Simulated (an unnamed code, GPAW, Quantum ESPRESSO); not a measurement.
# Bands by layer and vacuum level of bilayer T-MgBr2, part 3 of 7

Aim: the bands that angle-resolved photoemission would see on bilayer T-MgBr2, and the vacuum level.

unnamed code, Quantum ESPRESSO 7.5 and GPAW 26.7.0; DFT, PBEsol, plane-wave PAW, default files, scalar-relativistic (the session's first sound run).

So far, gap on the k-mesh (eV): step 3 (relaxing the atoms) 4.64; step 4 (bands by layer) 4.64.

## Step 5: Quantum ESPRESSO: self-consistent run

This step: DFT, PBEsol, plane waves, ultrasoft GBRV pseudopotentials, scalar-relativistic (Quantum ESPRESSO 7.5).

The main run's cell is run in Quantum ESPRESSO, with other potentials, to see which digits hang on the program.

File scf.in:

```
&control
  calculation = 'scf'
  prefix = 'pes'
  outdir = './tmp'
  pseudo_dir = './pp'
  tprnfor = .true.
/
&system
  ibrav = 0
  nat = 6
  ntyp = 2
  ecutwfc = 40.0
  ecutrho = 200.0
  occupations = 'smearing'
  nbnd = 34
  smearing = 'fd'
  degauss = 0.00147
/
&electrons
  conv_thr = 6e-09
  mixing_beta = 0.3
  electron_maxstep = 120
  mixing_mode = 'local-TF'
/
ATOMIC_SPECIES
Br 79.9040 br_pbesol_v1.4.uspp.F.UPF
Mg 24.3050 mg_pbesol_v1.4.uspp.F.UPF
CELL_PARAMETERS angstrom
 3.810000000 0.000000000 0.000000000
 -1.905000000 3.299556788 0.000000000
 0.000000000 0.000000000 24.390000000
ATOMIC_POSITIONS crystal
Br 0.333333333 0.666666667 0.685046659
Mg -0.000000000 -0.000000000 0.623558965
Br 0.666666667 0.333333333 0.562339698
Br 0.333333333 0.666666667 0.437660302
Mg 0.000000000 0.000000000 0.376441035
Br 0.666666667 0.333333333 0.314953341
K_POINTS automatic
12 12 1 0 0 0
```

Started as:

```sh
$ OMP_NUM_THREADS=1 mpirun -n 8 pw.x -nk 8 -in scf.in > scf.out
```

Log:

```text
Program PWSCF v.7.5 starts

     This program is part of the open-source Quantum ESPRESSO suite
     for quantum simulation of materials; please cite
         "P. Giannozzi et al., J. Phys.:Condens. Matter 21 395502 (2009);
         "P. Giannozzi et al., J. Phys.:Condens. Matter 29 465901 (2017);
         "P. Giannozzi et al., J. Chem. Phys. 152 154105 (2020);
          URL
     in publications or presentations arising from this work. More details at

     Parallel version (MPI & OpenMP), running on       8 processor cores
     Number of MPI processes:                 8
     Threads/MPI process:                     1

     MPI processes distributed on     1 nodes
     53595 MiB available memory on the printing compute node when the environment starts

     Current dimensions of program PWSCF are:
     Max number of different atomic species (ntypx) = 10
     Max number of k-points (npk) =  40000
     Max angular momentum in pseudopotentials (lmaxx) =  4
     Message from routine setup:
     using ibrav=0 with symmetry is DISCOURAGED, use correct ibrav instead

     K-points division:     npool     =       8
     Subspace diagonalization in iterative solution of the eigenvalue problem:
     a serial algorithm will be used

     G-vector sticks info
     --------------------
     sticks:   dense  smooth     PW     G-vecs:    dense   smooth      PW
     Sum         721     583    163                98847    70883   11459

     Using Slab Decomposition

     bravais-lattice index     =            0
     lattice parameter (alat)  =       7.1999  a.u.
     unit-cell volume          =    2069.1358 (a.u.)^3
     number of atoms/cell      =            6
     number of atomic types    =            2
     number of electrons       =        48.00
     number of Kohn-Sham states=           34
     kinetic-energy cutoff     =      40.0000  Ry
     charge density cutoff     =     200.0000  Ry
     scf convergence threshold =      6.0E-09
     mixing beta               =       0.3000
     number of iterations used =            8  local-TF  mixing
     Exchange-correlation= SLA  PW   PSX  PSC
                           (   1   4  10   8   0   0   0)

     celldm(1)=   7.199857  celldm(2)=   0.000000  celldm(3)=   0.000000
     celldm(4)=   0.000000  celldm(5)=   0.000000  celldm(6)=   0.000000

     crystal axes: (cart. coord. in units of alat)
               a(1) = (   1.000000   0.000000   0.000000 )
               a(2) = (  -0.500000   0.866025   0.000000 )
               a(3) = (   0.000000   0.000000   6.401575 )

     reciprocal axes: (cart. coord. in units 2 pi/alat)
               b(1) = (  1.000000  0.577350 -0.000000 )
               b(2) = (  0.000000  1.154701  0.000000 )
               b(3) = (  0.000000 -0.000000  0.156212 )

     PseudoPot. # 1 for Br read from file:
     ./pp/br_pbesol_v1.4.uspp.F.UPF
     Pseudo is Ultrasoft + core correction, Zval =  7.0
     Generated by new atomic code, or converted to UPF format
     Using radial grid of  879 points,  6 beta functions with:
                l(1) =   0
                l(2) =   0
                l(3) =   1
                l(4) =   1
                l(5) =   2
                l(6) =   2
     Q(r) pseudized with  8 coefficients,  rinner =    1.200   1.200   1.200
                                                       1.200   1.200

     PseudoPot. # 2 for Mg read from file:
     ./pp/mg_pbesol_v1.4.uspp.F.UPF
     Pseudo is Ultrasoft, Zval = 10.0
     Generated by new atomic code, or converted to UPF format
     Using radial grid of  821 points,  7 beta functions with:
                l(1) =   0
                l(2) =   0
                l(3) =   0
                l(4) =   1
                l(5) =   1
                l(6) =   2
                l(7) =   2
     Q(r) pseudized with  8 coefficients,  rinner =    1.200   1.200   1.200
                                                       1.200   1.200

     atomic species   valence    mass     pseudopotential
     Br                7.00    79.90400     Br( 1.00)
     Mg               10.00    24.30500     Mg( 1.00)

     12 Sym. Ops., with inversion, found

   Cartesian axes

     site n.     atom                  positions (alat units)
         1        Br     tau(   1) = (  -0.0000000   0.5773503   4.3853774  )
         2        Mg     tau(   2) = (   0.0000000   0.0000000   3.9917594  )
         3        Br     tau(   3) = (   0.5000000   0.2886751   3.5998596  )
         4        Br     tau(   4) = (  -0.0000000   0.5773503   2.8017152  )
         5        Mg     tau(   5) = (   0.0000000   0.0000000   2.4098154  )
         6        Br     tau(   6) = (   0.5000000   0.2886751   2.0161974  )

     number of k points=    19  Fermi-Dirac smearing, width (Ry)=  0.0015
                       cart. coord. in units 2pi/alat
        k(    1) = (   0.0000000   0.0000000   0.0000000), wk =   0.0138889
        k(    2) = (   0.0000000   0.0962250   0.0000000), wk =   0.0833333
        k(    3) = (   0.0000000   0.1924501   0.0000000), wk =   0.0833333
        k(    4) = (   0.0000000   0.2886751   0.0000000), wk =   0.0833333
        k(    5) = (   0.0000000   0.3849002   0.0000000), wk =   0.0833333
        k(    6) = (   0.0000000   0.4811252   0.0000000), wk =   0.0833333
        k(    7) = (   0.0000000  -0.5773503   0.0000000), wk =   0.0416667
        k(    8) = (   0.0833333   0.1443376   0.0000000), wk =   0.0833333
        k(    9) = (   0.0833333   0.2405626   0.0000000), wk =   0.1666667
        k(   10) = (   0.0833333   0.3367877   0.0000000), wk =   0.1666667
        k(   11) = (   0.0833333   0.4330127   0.0000000), wk =   0.1666667
        k(   12) = (   0.0833333   0.5292377   0.0000000), wk =   0.1666667
        k(   13) = (   0.1666667   0.2886751   0.0000000), wk =   0.0833333
        k(   14) = (   0.1666667   0.3849002   0.0000000), wk =   0.1666667
        k(   15) = (   0.1666667   0.4811252   0.0000000), wk =   0.1666667
        k(   16) = (   0.1666667   0.5773503   0.0000000), wk =   0.0833333
        k(   17) = (   0.2500000   0.4330127   0.0000000), wk =   0.0833333
        k(   18) = (   0.2500000   0.5292377   0.0000000), wk =   0.1666667
        k(   19) = (   0.3333333   0.5773503   0.0000000), wk =   0.0277778

     Dense  grid:    98847 G-vectors     FFT dimensions: (  36,  36, 216)

     Smooth grid:    70883 G-vectors     FFT dimensions: (  30,  30, 192)

     Initial potential from superposition of free atoms

[...]
total energy              =    -412.94413873 Ry
     estimated scf accuracy    <       0.00001350 Ry

     iteration #  8     ecut=    40.00 Ry     beta= 0.30
     Davidson diagonalization with overlap
     ethr =  2.81E-08,  avg # of iterations =  7.3

     negative rho (up, down):  1.256E-04 0.000E+00

     total energy              =    -412.94416221 Ry
     estimated scf accuracy    <       0.00000438 Ry

     iteration #  9     ecut=    40.00 Ry     beta= 0.30
     Davidson diagonalization with overlap
     ethr =  9.12E-09,  avg # of iterations =  4.7

     negative rho (up, down):  1.522E-04 0.000E+00

     total energy              =    -412.94416189 Ry
     estimated scf accuracy    <       0.00000216 Ry

     iteration # 10     ecut=    40.00 Ry     beta= 0.30
     Davidson diagonalization with overlap
     ethr =  4.49E-09,  avg # of iterations =  2.3

     negative rho (up, down):  1.341E-04 0.000E+00

     total energy              =    -412.94416216 Ry
     estimated scf accuracy    <       0.00000038 Ry

     iteration # 11     ecut=    40.00 Ry     beta= 0.30
     Davidson diagonalization with overlap
     ethr =  8.00E-10,  avg # of iterations =  5.2

     negative rho (up, down):  1.373E-04 0.000E+00

     total energy              =    -412.94416242 Ry
     estimated scf accuracy    <       0.00000006 Ry

     iteration # 12     ecut=    40.00 Ry     beta= 0.30
     Davidson diagonalization with overlap
     ethr =  1.27E-10,  avg # of iterations =  5.1

     negative rho (up, down):  1.142E-04 0.000E+00

     total energy              =    -412.94416240 Ry
     estimated scf accuracy    <       0.00000007 Ry

     iteration # 13     ecut=    40.00 Ry     beta= 0.30
     Davidson diagonalization with overlap
     ethr =  1.27E-10,  avg # of iterations =  3.3

     negative rho (up, down):  1.093E-04 0.000E+00

     total energy              =    -412.94416241 Ry
     estimated scf accuracy    <       0.00000001 Ry

     iteration # 14     ecut=    40.00 Ry     beta= 0.30
     Davidson diagonalization with overlap
     ethr =  2.61E-11,  avg # of iterations =  3.8

     negative rho (up, down):  9.820E-05 0.000E+00

     End of self-consistent calculation

          k = 0.0000 0.0000 0.0000 (  8859 PWs)   bands (ev):

   -76.0514 -76.0514 -43.0095 -43.0095 -43.0074 -43.0074 -43.0074 -43.0074
   -16.0527 -15.9340 -15.4936 -15.3719  -5.5322  -5.0111  -3.1715  -2.6806
    -2.6806  -2.6029  -2.6029  -2.3495  -2.3214  -2.3214  -2.2617  -2.2617
     2.3824   3.0124   3.6992   3.7013   4.7287   4.9788   5.7138   6.5798
     6.5804   6.7090

          k = 0.0000 0.0962 0.0000 (  8859 PWs)   bands (ev):

   -76.0514 -76.0514 -43.0094 -43.0094 -43.0076 -43.0076 -43.0075 -43.0075
   -16.0174 -15.9009 -15.4730 -15.3550  -5.4849  -4.9978  -3.2872  -2.9472
    -2.7567  -2.7508  -2.6709  -2.6007  -2.4937  -2.3489  -2.2776  -2.2642
     2.6986   3.2511   3.9950   4.0004   4.8137   5.0432   5.7386   6.3252
     6.3762   6.7081

          k = 0.0000 0.1925 0.0000 (  8853 PWs)   bands (ev):

   -76.0514 -76.0514 -43.0093 -43.0093 -43.0083 -43.0083 -43.0076 -43.0076
   -15.9172 -15.8075 -15.4168 -15.3098  -5.3584  -4.9899  -3.7651  -3.5501
    -3.1634  -3.0179  -2.9389  -2.8370  -2.7528  -2.4338  -2.3383  -2.2976
     3.3731   3.7059   4.5324   4.5640   5.0643   5.2035   5.7311   5.9416
     6.2381   6.7301

          k = 0.0000 0.2887 0.0000 (  8805 PWs)   bands (ev):

   -76.0514 -76.0514 -43.0092 -43.0092 -43.0091 -43.0091 -43.0078 -43.0078
   -15.7691 -15.6710 -15.3408 -15.2519  -5.2341  -5.0748  -4.4485  -4.1794
    -3.6746  -3.3861  -3.1518  -3.0355  -2.7785  -2.5577  -2.4386  -2.4015
     3.7309   3.9526   4.4310   4.6210   5.3777   5.6193   5.8299   6.0272
     6.5887   6.7389

          k = 0.0000 0.3849 0.0000 (  8838 PWs)   bands (ev):

[...]
6.6392   7.0864

          k = 0.0000 0.4811 0.0000 (  8830 PWs)   bands (ev):

[...]
7.0824   7.1224

          k = 0.0000-0.5774 0.0000 (  8860 PWs)   bands (ev):

[...]
7.0809   7.5823

          k = 0.0833 0.1443 0.0000 (  8843 PWs)   bands (ev):

[...]
6.1068   6.7433

          k = 0.0833 0.2406 0.0000 (  8832 PWs)   bands (ev):

[...]
6.2659   6.5602

          k = 0.0833 0.3368 0.0000 (  8812 PWs)   bands (ev):

[...]
6.7221   6.7506

          k = 0.0833 0.4330 0.0000 (  8844 PWs)   bands (ev):

[...]
6.7903   7.1208

          k = 0.0833 0.5292 0.0000 (  8846 PWs)   bands (ev):

[...]
7.0086   7.2365

          k = 0.1667 0.2887 0.0000 (  8821 PWs)   bands (ev):

[...]
6.2549   6.5315

          k = 0.1667 0.3849 0.0000 (  8820 PWs)   bands (ev):

[...]
6.8197   6.9025

          k = 0.1667 0.4811 0.0000 (  8845 PWs)   bands (ev):

[...]
6.8575   7.2243

          k = 0.1667 0.5774 0.0000 (  8860 PWs)   bands (ev):

[...]
6.8190   7.0895

          k = 0.2500 0.4330 0.0000 (  8845 PWs)   bands (ev):

[...]
7.0852   7.2253

          k = 0.2500 0.5292 0.0000 (  8845 PWs)   bands (ev):

   -76.0513 -76.0513 -43.0102 -43.0102 -43.0092 -43.0092 -43.0088 -43.0088
   -15.3091 -15.2755 -15.1964 -15.1863  -5.4293  -5.3900  -4.9957  -4.7410
    -4.5701  -4.4402  -3.9844  -3.7874  -3.3149  -3.0142  -2.8049  -2.6792
     3.8999   4.2603   5.3639   5.6436   6.0295   6.0798   6.4736   6.9692
     7.3488   7.4124

          k = 0.3333 0.5774 0.0000 (  8847 PWs)   bands (ev):

   -76.0513 -76.0513 -43.0098 -43.0098 -43.0098 -43.0098 -43.0088 -43.0088
   -15.2504 -15.2504 -15.2016 -15.2016  -5.3574  -5.2032  -4.9072  -4.9072
    -4.6269  -4.6269  -4.2054  -3.9824  -3.1572  -3.1572  -2.7447  -2.7447
     3.8683   4.4187   5.5158   5.5159   6.2175   6.2175   6.8612   7.4596
     7.6720   7.6931

     the Fermi energy is     0.0045 ev

!    total energy              =    -412.94416239 Ry
     estimated scf accuracy    <          5.7E-09 Ry
     smearing contrib. (-TS)   =       0.00000000 Ry
     internal energy E=F+TS    =    -412.94416239 Ry

     The total energy is F=E-TS. E is the sum of the following terms:
     one-electron contribution =   -1676.45737892 Ry
     hartree contribution      =     837.44733311 Ry
     xc contribution           =    -112.16571512 Ry
     ewald contribution        =     538.23159852 Ry

     convergence has been achieved in  14 iterations

     negative rho (up, down):  9.820E-05 0.000E+00

     Forces acting on atoms (cartesian axes, Ry/au):

     atom    1 type  1   force =     0.00000000    0.00000000    0.00174155
     atom    2 type  2   force =     0.00000000   -0.00000000    0.00160347
     atom    3 type  1   force =     0.00000000    0.00000000    0.00132955
     atom    4 type  1   force =    -0.00000000   -0.00000000   -0.00132955
     atom    5 type  2   force =     0.00000000    0.00000000   -0.00160347
     atom    6 type  1   force =     0.00000000    0.00000000   -0.00174155

     Total force =     0.003840     Total SCF correction =     0.000273

     XML data file, charge density, pseudopotentials, collected wavefunctions

     Called by init_run:

     Called by electrons:

     Called by c_bands:

     Called by *egterg:

     Called by h_psi:

     General routines

     Parallel routines

=------------------------------------------------------------------------------=
   JOB DONE.
=------------------------------------------------------------------------------=
```

Numbers from this step:

```
free energy  : -5618.3916 eV
Fermi energy : 0.004520 eV
```

## Step 6: Quantum ESPRESSO: planar potential

pp.x writes the bare plus Hartree potential and average.x takes its planar mean, whose flat part in the vacuum is the vacuum level.

File pp.in:

```
&inputpp
  prefix = 'pes'
  outdir = './tmp'
  filplot = 'v.dat'
  plot_num = 11
/
```

File average.in:

```
1
v.dat
1.0
400
3
3.779
```

Started as:

```sh
$ OMP_NUM_THREADS=1 pp.x -in pp.in > pp.out
$ OMP_NUM_THREADS=1 average.x < average.in > average.out
```

Log:

```text
[banner, memory and clock lines left out]
Program POST-PROC v.7.5 starts

          URL

     ./tmp/pes.save/

     IMPORTANT: XC functional enforced from input :
     Exchange-correlation= PBESOL
                           (   1   4  10   8   0   0   0)
     Any further DFT definition will be discarded
     Please, verify this is what you really want

     G-vector sticks info

     negative rho (up, down):  9.820E-05 0.000E+00

     Calling punch_plot, plot_num =  11
     Writing data to file  v.dat
     Message from routine chdens:
     namelist plot not found or invalid, exiting
```

This step gave:

```
ionisation potential, upper face                                    : 7.338 eV
upper vacuum level less the lowest empty level (Kohn–Sham affinity) : 2.694 eV
ionisation potential, lower face                                    : 7.338 eV
```

The planar mean, electrostatic potential oscillates, so the rows of the table below give means over windows of 1 Å about each position, cut where the curve ends. Its maxima inside the range that stand out by 2 % of the span (Å: eV): 7.7: 9.15, 8.5: -0.623, 9.8: -0.709, 10.7: 9.09, 12.2: 6.66, 13.7: 9.09, 14.6: -0.709, 15.9: -0.623, 16.7: 9.15. Its minima: 7.1: 1.47, 8.3: -1.37, 9.2: -4.80, 10.1: -1.44, 11.2: 1.43, 13.2: 1.43, 14.3: -1.44, 15.2: -4.80, 16.1: -1.37, 17.3: 1.47.

From the valence-band maximum. The planar mean, electrostatic potential by z; means over each step:

z (Å), planar mean, electrostatic potential (eV) and a bar from the least value:
```
        0       7.34 ##############################
        1       7.34 ##############################
        2       7.34 ##############################
        3       7.34 ##############################
        4       7.34 ##############################
        5       7.33 ##############################
        6       7.03 #############################
        7       4.12 #####################
        8       3.67 ###################
        9      -3.13 
       10       0.08 #########
       11       5.16 ########################
       12       6.10 ##########################
       13       4.03 #####################
       14       3.87 ####################
       15      -3.09 
       16      -0.17 ########
       17       5.29 ########################
       18       6.27 ###########################
       19       7.30 ##############################
       20       7.34 ##############################
       21       7.34 ##############################
       22       7.34 ##############################
       23       7.34 ##############################
       24       7.34 ##############################
```

[end of part 3 of 7]

[Logs are printed without paths, hosts, clocks, repeated set-up lines and the standing remarks that a program may print on its own settings, such as how far it seeks lower states.]

[Hosts, paths, dates, database ids (printed as entryN), source tags and the programs' standing remarks are cut or masked in the printed files.]

[Maps of the electrostatic potential energy from the unnamed code leave out the sawtooth potential of an applied field or a dipole correction, so their vacuum need not be flat; work functions include it.]
